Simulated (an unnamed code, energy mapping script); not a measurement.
# NiI2: J from the energies of magnetic orders, part 2 of 2

Wanted: the magnetic order of NiI2, its couplings and an estimate of its ordering temperature, by PBE+U (6 eV).

PBE with U = 6 eV on Ni d, ortho-atomic projectors; plane waves, U on orthogonalised atomic orbitals unless named otherwise, collinear spin, no spin–orbit coupling.

So far. Step 9 (Order 6: compensated +−, cell C of 6 atoms): The run ends antiferromagnetic, 12.33 meV a magnetic atom below the parallel order of its cell. Step 10 (Parallel start in cell D (6 atoms)): The run ends ferromagnetic. For each magnetic atom its energy differs from the parallel run of the first cell by -0.05 meV, an error that one common reference would have brought in.

The database entry behind the starting cell differs from later determinations by our own check (an axis about 0.9 % short against later determinations), so it need not match the best structure at ambient conditions.

## 11. Run 8 (compensated +−; cell D, 6 atoms)

This order reverses 4 of the 6 neighbours at 3.89 Å, 4 of the 6 neighbours at 6.74 Å and 2 of the 6 neighbours at 6.92 Å, counted for an average magnetic atom.

input.yaml

```yaml
crystal:
  lattice:
    - [-3.892, 0.0, 0.0]
    - [0.0, 6.741141744, 0.0]
    - [1.946, -1.123523624, -6.544666667]
  atoms:
    - { symbol: Ni, position: [0.0, 0.0, 0.0], spin: 2.0 }
    - { symbol: Ni, position: [0.5, 0.5, 0.0], spin: -2.0 }
    - { symbol: I, position: [0.625, 0.875, 0.25] }
    - { symbol: I, position: [0.125, 0.375, 0.25] }
    - { symbol: I, position: [0.875, 0.625, 0.75] }
    - { symbol: I, position: [0.375, 0.125, 0.75] }
magnetization:
  spin_polarized: true
kpoints:
  mp_grid: { grid: [7, 4, 7] }
hamiltonian:
  xc: pbe
  hubbard:
    sites:
      - { species: Ni, l: d, u_eff: 6.0 }
      - { site: 0, l: d, u_eff: 6.0, starting_ns: [{ spin: up, occupation_matrix: ni1_major }, { spin: down, occupation_matrix: ni1_minor }] }
      - { site: 1, l: d, u_eff: 6.0, starting_ns: [{ spin: up, occupation_matrix: ni1_minor }, { spin: down, occupation_matrix: ni1_major }] }
    projectors: ortho-atomic
    occupation_matrices:
      ni1_major:
        matrix:
          - [0.997, 0.0, 0.0, 0.0, 0.0]
          - [0.0, 0.998, 0.0, 0.0, 0.0]
          - [0.0, 0.0, 0.998, 0.0, 0.0]
          - [0.0, 0.0, 0.0, 0.997, 0.0]
          - [0.0, 0.0, 0.0, 0.0, 0.997]
      ni1_minor:
        matrix:
          - [0.995, 0.0, 0.0, 0.0, 0.0]
          - [0.0, 0.493, 0.0, 0.0, 0.34]
          - [0.0, 0.0, 0.493, 0.34, 0.0]
          - [0.0, 0.0, 0.34, 0.764, 0.0]
          - [0.0, 0.34, 0.0, 0.0, 0.764]
scf:
  occupations: { method: fermi_dirac, width: 0.05 }
output:
  eigenvalues: true
```

On the command line:

```console
> dft run input.yaml --threads 4 --pin off --max-ram 8192MiB --backend cpu --events-out ev --progress --plain --runs-dir out
```

Wall time 40 s (4 threads of Arm Neoverse V1, shared host); peak memory 1.3 GiB.

The run ends antiferromagnetic, 0.87 meV a magnetic atom below the parallel order of its cell.

## 12. Parallel start in cell E (9 atoms)

input.yaml

```yaml
crystal:
  lattice:
    - [1.946, -3.370570872, 0.0]
    - [-3.892, 0.0, 0.0]
    - [0.0, 0.0, -19.634000001]
  atoms:
    - { symbol: Ni, position: [0.666666667, 0.333333333, 0.666666667], spin: 2.0 }
    - { symbol: Ni, position: [0.333333333, 0.666666667, 0.333333333], spin: 2.0 }
    - { symbol: Ni, position: [0.0, 0.0, 0.0], spin: 2.0 }
    - { symbol: I, position: [0.666666667, 0.333333333, 0.416666667] }
    - { symbol: I, position: [0.333333333, 0.666666667, 0.083333333] }
    - { symbol: I, position: [0.0, 0.0, 0.75] }
    - { symbol: I, position: [0.666666667, 0.333333333, 0.916666667] }
    - { symbol: I, position: [0.333333333, 0.666666667, 0.583333333] }
    - { symbol: I, position: [0.0, 0.0, 0.25] }
magnetization:
  spin_polarized: true
kpoints:
  mp_grid: { grid: [8, 8, 2] }
hamiltonian:
  xc: pbe
  hubbard:
    sites:
      - { species: Ni, l: d, u_eff: 6.0 }
      - { site: 0, l: d, u_eff: 6.0, starting_ns: [{ spin: up, occupation_matrix: ni1_major }, { spin: down, occupation_matrix: ni1_minor }] }
      - { site: 1, l: d, u_eff: 6.0, starting_ns: [{ spin: up, occupation_matrix: ni1_major }, { spin: down, occupation_matrix: ni1_minor }] }
      - { site: 2, l: d, u_eff: 6.0, starting_ns: [{ spin: up, occupation_matrix: ni1_major }, { spin: down, occupation_matrix: ni1_minor }] }
    projectors: ortho-atomic
    occupation_matrices:
      ni1_major:
        matrix:
          - [0.997, 0.0, 0.0, 0.0, 0.0]
          - [0.0, 0.998, 0.0, 0.0, 0.0]
          - [0.0, 0.0, 0.998, 0.0, 0.0]
          - [0.0, 0.0, 0.0, 0.997, 0.0]
          - [0.0, 0.0, 0.0, 0.0, 0.997]
      ni1_minor:
        matrix:
          - [0.995, 0.0, 0.0, 0.0, 0.0]
          - [0.0, 0.493, 0.0, 0.0, 0.34]
          - [0.0, 0.0, 0.493, 0.34, 0.0]
          - [0.0, 0.0, 0.34, 0.764, 0.0]
          - [0.0, 0.34, 0.0, 0.0, 0.764]
scf:
  occupations: { method: fermi_dirac, width: 0.05 }
output:
  eigenvalues: true
```

The job ended after 24 s (4 threads; peak memory 1.4 GiB).

The run ends ferromagnetic. For each magnetic atom its energy differs from the parallel run of the first cell by -0.07 meV, an error that one common reference would have brought in.

## 13. Run 10 (uncompensated ++−; cell E, 9 atoms)

This order reverses 0 of the 6 neighbours at 3.89 Å, 0 of the 6 neighbours at 6.74 Å and 4 of the 6 neighbours at 6.92 Å, counted for an average magnetic atom.

Edit input.yaml of step 12 so:

```diff
@@ -8,3 +8,3 @@
     - { symbol: Ni, position: [0.333333333, 0.666666667, 0.333333333], spin: 2.0 }
-    - { symbol: Ni, position: [0.0, 0.0, 0.0], spin: 2.0 }
+    - { symbol: Ni, position: [0.0, 0.0, 0.0], spin: -2.0 }
     - { symbol: I, position: [0.666666667, 0.333333333, 0.416666667] }
@@ -26,3 +26,3 @@
       - { site: 1, l: d, u_eff: 6.0, starting_ns: [{ spin: up, occupation_matrix: ni1_major }, { spin: down, occupation_matrix: ni1_minor }] }
-      - { site: 2, l: d, u_eff: 6.0, starting_ns: [{ spin: up, occupation_matrix: ni1_major }, { spin: down, occupation_matrix: ni1_minor }] }
+      - { site: 2, l: d, u_eff: 6.0, starting_ns: [{ spin: up, occupation_matrix: ni1_minor }, { spin: down, occupation_matrix: ni1_major }] }
     projectors: ortho-atomic
```

Wall time 25 s (4 threads); peak memory 1.4 GiB; 98 s of CPU time.

The run ends ferrimagnetic, 8.31 meV a magnetic atom below the parallel order of its cell.

## 14. From energies to couplings

Each energy difference is a sum of couplings weighted by the pairs that the order reverses. A few near shells are fitted to the differences by least squares. Energies are those extrapolated to zero occupation width, not the free energies F.

Energies from the parallel order of the same cell:

```csv
order,atoms,energy (meV a magnetic atom),moments (μB),moments kept as typed,"opposed neighbours at 3.89, 6.74, 6.92 Å"
parallel in cell A,6,0.00,1.53,yes,"0, 0, 0"
compensated +− in cell A,6,7.14,1.53,yes,"4, 4, 4"
parallel in cell B,9,0.00,1.53,yes,"0, 0, 0"
uncompensated ++− in cell B,9,-4.88,1.52 to 1.52,yes,"4, 0, 2.67"
parallel in cell C,6,0.00,1.53,yes,"0, 0, 0"
compensated +− in cell C,6,-12.33,1.51,yes,"0, 0, 6"
parallel in cell D,6,0.00,1.53,yes,"0, 0, 0"
compensated +− in cell D,6,-0.87,1.52,yes,"4, 4, 2"
parallel in cell E,9,0.00,1.53,yes,"0, 0, 0"
uncompensated ++− in cell E,9,-8.31,1.51 to 1.52,yes,"0, 0, 4"
```

The Heisenberg fit (each pair counts twice, positive J is ferromagnetic):

```csv
pair,distance (Å),neighbours,J (meV)
Ni–Ni,3.89,6,0.0778
Ni–Ni,6.74,6,1.09
Ni–Ni,6.92,6,-0.273
Ni–Ni,7.94,6,-0.759
```

These orders cannot tell some unfitted shells from fitted ones: the value at 3.89 Å holds J(3.89) + J(7.78), the value at 6.74 Å holds J(6.74) − J(7.78) and the value at 6.92 Å holds J(6.92) + 2 J(8.84); other unfitted shells add to the values wholly or in part. No temperature is drawn.

The script's first fit left out a shell that the energies need; these couplings were computed anew from the same energies.

## 15. Outcome

| Quantity | Value |
| --- | --- |
| lowest order tried | compensated +− in cell C |
| largest fitted value (a combination of shells), Ni–Ni at 6.74 Å | 1.09 meV |

Of the orders tried, NiI2 prefers the order “compensated +− in cell C” under PBE+U (6 eV), with 0 of 6 neighbours at 3.89 Å, 0 of 6 neighbours at 6.74 Å and 6 of 6 neighbours at 6.92 Å opposed. The largest fitted value is 1.1 meV, at 6.74 Å. It is a combination of shells that these orders cannot split, so neither its size nor its sign can be laid on that pair alone. The orders also reverse pairs at 7.78 and 8.84 Å, which are not fitted, so the fitted values hold their part too. The 5 differences hold only 4 independent equations for a pair model, so the fit of 4 couplings has none to spare and its small miss tests the pair form alone. In the fitted orders moments change by up to 0.90 % against the parallel run of the same cell, so their size stays put. With a near shell that the orders cannot separate, no temperature is given.

[Logs and program files are shortened in this print: banners, set-up blocks, solver, clock and traceback lines can be left out without a mark of their own.]

[Logs are printed without paths, hosts, clocks, repeated set-up lines and the standing remarks that a program may print on its own settings, such as how far it seeks lower states.]

[Hosts, paths, dates, database ids (printed as entryN), source tags and the programs' standing remarks are cut or masked in the printed files.]

[Where a cell is said to come from a database of computed structures, the database is the Materials Project.]
